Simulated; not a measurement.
# ZnSe (Stilleite) under biaxial strain, [001] free

How do the gap, the valleys and the masses of ZnSe (Stilleite) change in a film strained to its substrate, grown along [001]?

Method: DFT r2SCAN, spin-orbit coupling, plane waves, PAW; PAW set soft_1.

**1. The starting structure**

It takes space group F-43m (No. 216, cubic). Conventional cell: a = 5.668 Å, b = 5.668 Å, c = 5.668 Å, α = 90.00°, β = 90.00°, γ = 90.00°. Nearest to Zn lie 4 Se at 2.45 Å. Nearest to Se lie 4 Zn at 2.45 Å. Farther neighbours and most contacts between anions are not listed.

**2. Tight relaxation**

The runs that follow take small differences, which need a base closer to rest than an ordinary relaxation gives.

The input, input.yaml:

```yaml
crystal:
  lattice:
    - [0.0, 2.8338, 2.8338]
    - [2.8338, 0.0, 2.8338]
    - [2.8338, 2.8338, 0.0]
  atoms:
    - { symbol: Zn, position: [0.0, 0.0, 0.0] }
    - { symbol: Se, position: [0.75, 0.75, 0.75] }
kpoints:
  mp_grid: { grid: [6, 6, 6] }
hamiltonian:
  xc: r2scan
  pseudopotentials: { kind: paw_fr, paw: { folder: soft_1 } }
scf:
  occupations: { method: fixed }
output:
  forces: true
  stress: true
  eigenvalues: true
magnetization:
  noncollinear: true
  spin_orbit: true
relax:
  adjacent_minimum: "off"
  f_tol: 0.001
  max_steps: 60
  cell: { stress_tol: 0.01 }
```

Command:

```sh
$ dft run input.yaml --threads 4 --pin off --max-ram 9216MiB --backend cpu --events-out ev --progress --plain --runs-dir out
```

Numbers of over 12 decimals in the logs are rounded to 6 here.

The program printed:

```text
Engine: dft, x86_64-unknown-linux-gnu
Pseudopotentials: kind: paw_fr
Pseudopotential: Zn, paw, valence charge 12, recommended cutoff 500 eV (meta_gga), soft_1/Zn.paw
Pseudopotential: Se, paw, valence charge 16, recommended cutoff 500 eV (meta_gga), soft_1/Se.paw
Functional definition: r2SCAN
  parameter k0 = 0.174
  parameter k1 = 0.065
  parameter a1 = 4.9479
[...]
F+E_penalty+E_count = -8799.99473220 eV   max|allowed force component| = 2.212e-17 eV/Å   (the final SCF, on the basis selected at the relaxed cell)
  cell:  # Å, volume = 45.4957 Å³
    - [0, 2.833437, 2.833437]
    - [2.833437, 0, 2.833437]
    - [2.833437, 2.833437, 0]
  atoms:
    - { symbol: Zn, position: [0, 0, 0] }
    - { symbol: Se, position: [0.750000, 0.750000, 0.750000] }
[key lines of the parts left out:]
SCF converged after 6 iterations
Magnetization: |M| = 0.0000 μB,  M = (+0.0000, +0.0000, +0.0000) μB
Free energy (F): -8799.994732 eV
Fermi energy:    6.356276 eV
P = ⅓ Tr σ = -0.0069 GPa (-0.069 kbar)
```

It took 40 s on 4 threads of AMD EPYC (Zen 3), shared host; peak memory 0.72 GiB.

Little changed from the start: no atom moved by 0.005 Å and no cell edge by 0.1 %.

Numbers from this step:

| Quantity | Value |
| --- | --- |
| free energy | -8799.9947 eV |
| pressure | -0.006908 GPa |
| energy per atom | -4399.9974 eV |
| volume per atom | 22.75 Å³/atom |
| VBM k | 0, 0, 0 |
| CBM k | 0, 0, 0 |
| gap on the ground-state mesh | 1.739 eV |
| direct gap on the ground-state mesh | 1.739 eV |

**3. Cell, strain +0 %**

A self-consistent run at this geometry gives its density, potential and energy.

The unstrained member of the series.

input.yaml, the sections that differ from step 2:

```yaml
crystal:
  lattice:
    - [0.0, 2.8334372954, 2.8334372954]
    - [2.8334372954, 0.0, 2.8334372954]
    - [2.8334372954, 2.8334372954, 0.0]
  atoms:
    - { symbol: Zn, position: [0.0, 0.0, 0.0] }
    - { symbol: Se, position: [0.75, 0.75, 0.75] }
scf:
  occupations: { method: gaussian, width: 0.02 }
# kpoints, hamiltonian, output, magnetization: as in step 2
# relax: removed
```

The program printed:

```text
[...]
Crystal: 2 atoms, lattice volume = 45.496 Å³
Basis set: ecut = 500 eV, 1139 PW (Γ), exchange–correlation on 120×120×120 points (64 copies of the dense FFT grid, shifted against one another)
Bands: 36, of which v1, the nominal top of the filled ones, is band 28 counted from 1 (27 counted from 0)
[...]
k-point 0: bands = [... 24 lower, 6.3563, 6.3563, 6.3563, 6.3563, 8.0950, 8.0950, 12.4572, 12.4572, ... 4 higher]
  k-point 1: bands = [... 24 lower, 5.8645, 5.8645, 6.0903, 6.1024, 9.3003, 9.3003, 12.6045, 12.6045, ... 4 higher]
  k-point 2: bands = [... 24 lower, 5.4271, 5.4271, 5.6480, 5.6599, 9.4283, 9.4283, 13.1807, 13.1807, ... 4 higher]
  k-point 15: bands = [... 24 lower, 3.4469, 3.5839, 3.6701, 3.6744, 11.0620, 11.0833, 11.4575, 11.5532, ... 4 higher]
[key lines of the parts left out:]
SCF converged after 8 iterations
Magnetization: |M| = 0.0000 μB,  M = (+0.0000, +0.0000, +0.0000) μB
Free energy (F): -8799.994732 eV
Fermi energy:    7.225738 eV
P = ⅓ Tr σ = -0.0070 GPa (-0.070 kbar)
```

The job ended after 20 s (4 threads; peak memory 0.7 GiB).

The pressure is -0.01 GPa.

The run ends at a pressure of -0.01 GPa.

**4. Band edges, strain +0 %**

The curvature is taken from levels at small steps around each extremum, in 13 directions and at two step lengths.

input.yaml, the sections that differ from step 3:

```yaml
scf:
  occupations: { method: gaussian, width: 0.01 }
  n_extra_bands: 16
output:
  eigenvalues: true
  eigenstates:
    kpoints:
      - [0.0, 0.0, 0.0]
      - [0.0, 0.003607644, 0.003607644]
      - [0.003607644, 0.0, 0.003607644]
      - [0.003607644, 0.003607644, 0.0]
      - [0.00255099, 0.00255099, 0.00510198]
      - [-0.00255099, 0.00255099, 0.0]
      - [0.00255099, 0.00510198, 0.00255099]
      - [-0.00255099, 0.0, 0.00255099]
      [... 98 more points cut here ...]
checkpoint:
  read: start.run
  write: ck
  compress: false
  write_wavefunctions: false
  write_every: 100000
# crystal, kpoints, hamiltonian, magnetization: as in step 3
```

The program printed:

```text
[...]
Crystal: 2 atoms, lattice volume = 45.496 Å³
Basis set: ecut = 500 eV, 1139 PW (Γ), exchange–correlation on 120×120×120 points (64 copies of the dense FFT grid, shifted against one another)
Bands: 44, of which v1, the nominal top of the filled ones, is band 28 counted from 1 (27 counted from 0)
Symmetry: 24 space group operations + 24 with time reversal
[...]
k-point 0: bands = [... 24 lower, 6.3563, 6.3563, 6.3563, 6.3563, 8.0950, 8.0950, 12.4572, 12.4572, ... 12 higher]
  k-point 1: bands = [... 24 lower, 5.8645, 5.8645, 6.0903, 6.1024, 9.3003, 9.3003, 12.6045, 12.6045, ... 12 higher]
  k-point 2: bands = [... 24 lower, 5.4271, 5.4271, 5.6480, 5.6599, 9.4283, 9.4283, 13.1807, 13.1807, ... 12 higher]
  k-point 15: bands = [... 24 lower, 3.4469, 3.5839, 3.6701, 3.6744, 11.0620, 11.0833, 11.4575, 11.5532, ... 12 higher]
[key lines of the parts left out:]
SCF converged after 3 iterations
Magnetization: |M| = 0.0000 μB,  M = (+0.0000, +0.0000, +0.0000) μB
Free energy (F): -8799.994732 eV
Fermi energy:    7.225682 eV
```

It took 60 s on 4 threads; peak memory 0.73 GiB; 2.3 min of CPU time.

Principal masses from central differences at 0.008 and 0.03 1/Å; none where several bands meet, where no mass tensor could be fitted or where the gap at the point is too small for a parabola. Band extrema:

```
      band  point  k1  k2  k3  valleys in the zone  degeneracy  E - E_VBM (eV)  direct gap there (eV)  m1 (m_e)  m2 (m_e)  m3 (m_e)  DOS mass of one valley (m_e)  conductivity mass (m_e)  non-parabolicity (1/eV)
conduction      Γ   0   0   0                    1           2           1.739                  1.739     0.123     0.123     0.123                         0.123                    0.123                        -
   valence      Γ   0   0   0                    1           4               0                  1.739         -         -         -                             -                        -                        -
```

The gap is 1.739 eV.

**5. Cell, strain -0.5 %**

The strain in the plane is imposed. The free axis is adjusted in a few runs until its stress vanishes, with the ions relaxed where symmetry leaves them free; the last run is shown.

The cell differs from the one that the last finished run ended in (c 4.007 → 3.987 Å, γ 60.0 → 59.6°; other edges change by under 0.2 %).

input.yaml, the sections that differ from step 4:

```yaml
crystal:
  lattice:
    - [0.0, 2.8192701089, 2.8497410186]
    - [2.8192701089, 0.0, 2.8497410186]
    - [2.8192701089, 2.8192701089, 0.0]
  atoms:
    - { symbol: Zn, position: [0.0, 0.0, 0.0] }
    - { symbol: Se, position: [0.75, 0.75, 0.75] }
scf:
  occupations: { method: gaussian, width: 0.02 }
output:
  forces: true
  stress: true
  eigenvalues: true
# kpoints, hamiltonian, magnetization: as in step 4
# checkpoint: removed
```

The program printed:

```text
[...]
Crystal: 2 atoms, lattice volume = 45.301 Å³
Basis set: ecut = 500 eV, 1155 PW (Γ), exchange–correlation on 120×120×120 points (64 copies of the dense FFT grid, shifted against one another)
Bands: 36, of which v1, the nominal top of the filled ones, is band 28 counted from 1 (27 counted from 0)
Symmetry: 8 space group operations + 8 with time reversal
[...]
k-point 0: bands = [... 24 lower, 6.4013, 6.4013, 6.4283, 6.4283, 8.1710, 8.1710, 12.5142, 12.5142, ... 4 higher]
  k-point 1: bands = [... 24 lower, 5.9177, 5.9202, 6.1479, 6.1602, 9.3741, 9.3746, 12.6598, 12.6681, ... 4 higher]
  k-point 2: bands = [... 24 lower, 5.4762, 5.4769, 5.7045, 5.7163, 9.4947, 9.4949, 13.2244, 13.2255, ... 4 higher]
  k-point 29: bands = [... 24 lower, 3.9925, 3.9925, 4.1650, 4.1650, 9.6545, 9.6545, 10.2356, 10.2356, ... 4 higher]
[key lines of the parts left out:]
SCF converged after 8 iterations
Magnetization: |M| = 0.0000 μB,  M = (+0.0000, +0.0000, +0.0000) μB
Free energy (F): -8799.994183 eV
Fermi energy:    7.299619 eV
P = ⅓ Tr σ = 0.2727 GPa (2.727 kbar)
```

Run time: 26 s. Hardware: 4 threads; peak memory 0.74 GiB.

With a free strain of +0.57 %, built into this cell, the stress on the free axis is gone.

**6. Band edges, strain -0.5 %**

input.yaml, the sections that differ from step 5:

```yaml
scf:
  occupations: { method: gaussian, width: 0.01 }
  n_extra_bands: 16
output:
  eigenvalues: true
  eigenstates:
    kpoints:
      - [0.0, 0.0, 0.0]
      - [0.0, 0.003589606, 0.003589606]
      - [0.003589606, 0.0, 0.003589606]
      - [0.003628403, 0.003628403, 0.0]
      - [0.002538235, 0.002538235, 0.00507647]
      - [-0.002538235, 0.002538235, 0.0]
      - [0.002565668, 0.005103903, 0.002538235]
      - [-0.002565668, -2.7433e-05, 0.002538235]
      [... 98 more points cut here ...]
checkpoint:
  read: start.run
  write: ck
  compress: false
  write_wavefunctions: false
  write_every: 100000
# crystal, kpoints, hamiltonian, magnetization: as in step 5
```

The program printed:

```text
[...]
Crystal: 2 atoms, lattice volume = 45.301 Å³
Basis set: ecut = 500 eV, 1155 PW (Γ), exchange–correlation on 120×120×120 points (64 copies of the dense FFT grid, shifted against one another)
Bands: 44, of which v1, the nominal top of the filled ones, is band 28 counted from 1 (27 counted from 0)
Symmetry: 8 space group operations + 8 with time reversal
[...]
k-point 0: bands = [... 24 lower, 6.4013, 6.4013, 6.4283, 6.4283, 8.1710, 8.1710, 12.5142, 12.5142, ... 12 higher]
  k-point 1: bands = [... 24 lower, 5.9177, 5.9202, 6.1479, 6.1602, 9.3741, 9.3746, 12.6598, 12.6681, ... 12 higher]
  k-point 2: bands = [... 24 lower, 5.4762, 5.4769, 5.7045, 5.7163, 9.4947, 9.4949, 13.2244, 13.2255, ... 12 higher]
  k-point 29: bands = [... 24 lower, 3.9925, 3.9925, 4.1650, 4.1650, 9.6545, 9.6545, 10.2356, 10.2356, ... 12 higher]
[key lines of the parts left out:]
SCF converged after 3 iterations
Magnetization: |M| = 0.0000 μB,  M = (+0.0000, +0.0000, +0.0000) μB
Free energy (F): -8799.994183 eV
Fermi energy:    7.299623 eV
```

Elapsed: 47 s, on 4 threads; peak memory 0.76 GiB; 2.9 min of CPU time.

Principal masses from central differences at 0.008 and 0.03 1/Å; none where several bands meet, where no mass tensor could be fitted or where the gap at the point is too small for a parabola; none for the valence maximum, since another band lies close below it and the curvature changes within a few kT or between the two step lengths. Band extrema:

```
      band  point  k1  k2  k3  valleys in the zone  degeneracy  E - E_VBM (eV)  direct gap there (eV)  m1 (m_e)  m2 (m_e)  m3 (m_e)  DOS mass of one valley (m_e)  conductivity mass (m_e)  non-parabolicity (1/eV)
conduction      Γ   0   0   0                    1           2           1.743                  1.743     0.123     0.123     0.123                         0.123                    0.123                        -
   valence      Γ   0   0   0                    1           2               0                  1.743         -         -         -                             -                        -                        -
```

The gap is 1.743 eV, +4 meV against the first member of the series.

**7. Cell, strain +0.5 %**

The cell differs from the one that the last finished run ended in (c 3.987 → 4.027 Å, α 60.2 → 59.8°, β 60.2 → 59.8°, γ 59.6 → 60.4°; other edges change by under 0.2 %).

input.yaml, the sections that differ from step 6:

```yaml
crystal:
  lattice:
    - [0.0, 2.8476044819, 2.8171335722]
    - [2.8476044819, 0.0, 2.8171335722]
    - [2.8476044819, 2.8476044819, 0.0]
  atoms:
    - { symbol: Zn, position: [0.0, 0.0, 0.0] }
    - { symbol: Se, position: [0.75, 0.75, 0.75] }
scf:
  occupations: { method: gaussian, width: 0.02 }
output:
  forces: true
  stress: true
  eigenvalues: true
# kpoints, hamiltonian, magnetization: as in step 6
# checkpoint: removed
```

The program printed:

```text
[...]
Crystal: 2 atoms, lattice volume = 45.687 Å³
Basis set: ecut = 500 eV, 1179 PW (Γ), exchange–correlation on 120×120×120 points (64 copies of the dense FFT grid, shifted against one another)
Bands: 36, of which v1, the nominal top of the filled ones, is band 28 counted from 1 (27 counted from 0)
Symmetry: 8 space group operations + 8 with time reversal
[...]
k-point 0: bands = [... 24 lower, 6.2861, 6.2861, 6.3136, 6.3136, 8.0198, 8.0198, 12.4028, 12.4028, ... 4 higher]
  k-point 1: bands = [... 24 lower, 5.8072, 5.8094, 6.0370, 6.0491, 9.2271, 9.2277, 12.5352, 12.5433, ... 4 higher]
  k-point 2: bands = [... 24 lower, 5.3717, 5.3726, 5.5998, 5.6114, 9.3612, 9.3614, 13.1098, 13.1098, ... 4 higher]
  k-point 29: bands = [... 24 lower, 3.8324, 3.8324, 4.0026, 4.0026, 9.4888, 9.4888, 9.9801, 9.9801, ... 4 higher]
[key lines of the parts left out:]
SCF converged after 8 iterations
Magnetization: |M| = 0.0000 μB,  M = (+0.0000, +0.0000, +0.0000) μB
Free energy (F): -8799.994176 eV
Fermi energy:    7.166724 eV
P = ⅓ Tr σ = -0.2805 GPa (-2.805 kbar)
```

Wall time 17 s (4 threads); peak memory 0.75 GiB; 60 s of CPU time.

With a free strain of -0.57 %, built into this cell, the stress on the free axis is gone.

**8. Band edges, strain +0.5 %**

input.yaml, the sections that differ from step 7:

```yaml
scf:
  occupations: { method: gaussian, width: 0.01 }
  n_extra_bands: 16
output:
  eigenvalues: true
  eigenstates:
    kpoints:
      - [0.0, 0.0, 0.0]
      - [0.0, 0.003625683, 0.003625683]
      - [0.003625683, 0.0, 0.003625683]
      - [0.003586886, 0.003586886, 0.0]
      - [0.002563745, 0.002563745, 0.00512749]
      - [-0.002563745, 0.002563745, 0.0]
      - [0.002536311, 0.005100056, 0.002563745]
      - [-0.002536311, 2.7433e-05, 0.002563745]
      [... 98 more points cut here ...]
checkpoint:
  read: start.run
  write: ck
  compress: false
  write_wavefunctions: false
  write_every: 100000
# crystal, kpoints, hamiltonian, magnetization: as in step 7
```

The program printed:

```text
[...]
Crystal: 2 atoms, lattice volume = 45.687 Å³
Basis set: ecut = 500 eV, 1179 PW (Γ), exchange–correlation on 120×120×120 points (64 copies of the dense FFT grid, shifted against one another)
Bands: 44, of which v1, the nominal top of the filled ones, is band 28 counted from 1 (27 counted from 0)
Symmetry: 8 space group operations + 8 with time reversal
[...]
k-point 0: bands = [... 24 lower, 6.2861, 6.2861, 6.3136, 6.3136, 8.0199, 8.0199, 12.4028, 12.4028, ... 12 higher]
  k-point 1: bands = [... 24 lower, 5.8072, 5.8094, 6.0370, 6.0491, 9.2271, 9.2277, 12.5352, 12.5433, ... 12 higher]
  k-point 2: bands = [... 24 lower, 5.3717, 5.3725, 5.5998, 5.6114, 9.3612, 9.3614, 13.1098, 13.1098, ... 12 higher]
  k-point 29: bands = [... 24 lower, 3.8324, 3.8324, 4.0026, 4.0026, 9.4888, 9.4888, 9.9801, 9.9801, ... 12 higher]
[key lines of the parts left out:]
SCF converged after 3 iterations
Magnetization: |M| = 0.0000 μB,  M = (+0.0000, +0.0000, +0.0000) μB
Free energy (F): -8799.994176 eV
Fermi energy:    7.166728 eV
```

Wall time 48 s (4 threads); peak memory 0.76 GiB.

Principal masses from central differences at 0.008 and 0.03 1/Å; none where several bands meet, where no mass tensor could be fitted or where the gap at the point is too small for a parabola; none for the valence maximum, since another band lies close below it and the curvature changes within a few kT or between the two step lengths. Band extrema:

```
      band  point  k1  k2  k3  valleys in the zone  degeneracy  E - E_VBM (eV)  direct gap there (eV)  m1 (m_e)  m2 (m_e)  m3 (m_e)  DOS mass of one valley (m_e)  conductivity mass (m_e)  non-parabolicity (1/eV)
conduction      Γ   0   0   0                    1           2           1.706                  1.706     0.122     0.122     0.122                         0.122                    0.122                        -
   valence      Γ   0   0   0                    1           2               0                  1.706         -         -         -                             -                        -                        -
```

The gap is 1.706 eV, -33 meV against the first member of the series.

**9. Cell, strain -1 %**

The cell differs from the one that the last finished run ended in (c 4.027 → 3.967 Å, α 59.8 → 60.4°, β 59.8 → 60.4°, γ 60.4 → 59.3°; other edges change by under 0.2 %).

input.yaml, the sections that differ from step 8:

```yaml
crystal:
  lattice:
    - [0.0, 2.8051029225, 2.8660447417]
    - [2.8051029225, 0.0, 2.8660447417]
    - [2.8051029225, 2.8051029225, 0.0]
  atoms:
    - { symbol: Zn, position: [0.0, 0.0, 0.0] }
    - { symbol: Se, position: [0.75, 0.75, 0.75] }
scf:
  occupations: { method: gaussian, width: 0.02 }
output:
  forces: true
  stress: true
  eigenvalues: true
# kpoints, hamiltonian, magnetization: as in step 8
# checkpoint: removed
```

The program printed:

```text
[...]
Crystal: 2 atoms, lattice volume = 45.104 Å³
Basis set: ecut = 500 eV, 1163 PW (Γ), exchange–correlation on 120×120×120 points (64 copies of the dense FFT grid, shifted against one another)
Bands: 36, of which v1, the nominal top of the filled ones, is band 28 counted from 1 (27 counted from 0)
Symmetry: 8 space group operations + 8 with time reversal
[...]
k-point 0: bands = [... 24 lower, 6.4493, 6.4493, 6.5021, 6.5021, 8.2476, 8.2476, 12.5740, 12.5740, ... 4 higher]
  k-point 1: bands = [... 24 lower, 5.9689, 5.9740, 6.2100, 6.2225, 9.4489, 9.4498, 12.7095, 12.7253, ... 4 higher]
  k-point 2: bands = [... 24 lower, 5.5199, 5.5212, 5.7692, 5.7808, 9.5603, 9.5608, 13.2546, 13.2569, ... 4 higher]
  k-point 29: bands = [... 24 lower, 4.0758, 4.0758, 4.2494, 4.2494, 9.7419, 9.7419, 10.3658, 10.3658, ... 4 higher]
[key lines of the parts left out:]
SCF converged after 8 iterations
Magnetization: |M| = 0.0000 μB,  M = (+0.0000, +0.0000, +0.0000) μB
Free energy (F): -8799.992420 eV
Fermi energy:    7.374881 eV
P = ⅓ Tr σ = 0.5584 GPa (5.584 kbar)
```

It took 28 s on 4 threads; peak memory 0.74 GiB; 68 s of CPU time.

With a free strain of +1.15 %, built into this cell, the stress on the free axis is gone.

[end of part 1 of 3]

[Launcher and loader lines and one remark on files are left out of these logs.]

[Logs are printed without paths, hosts, clocks, repeated set-up lines and the standing remarks that a program may print on its own settings, such as how far it seeks lower states.]

[Hosts, paths, dates, database ids (printed as entryN), source tags and the programs' standing remarks are cut or masked in the printed files.]
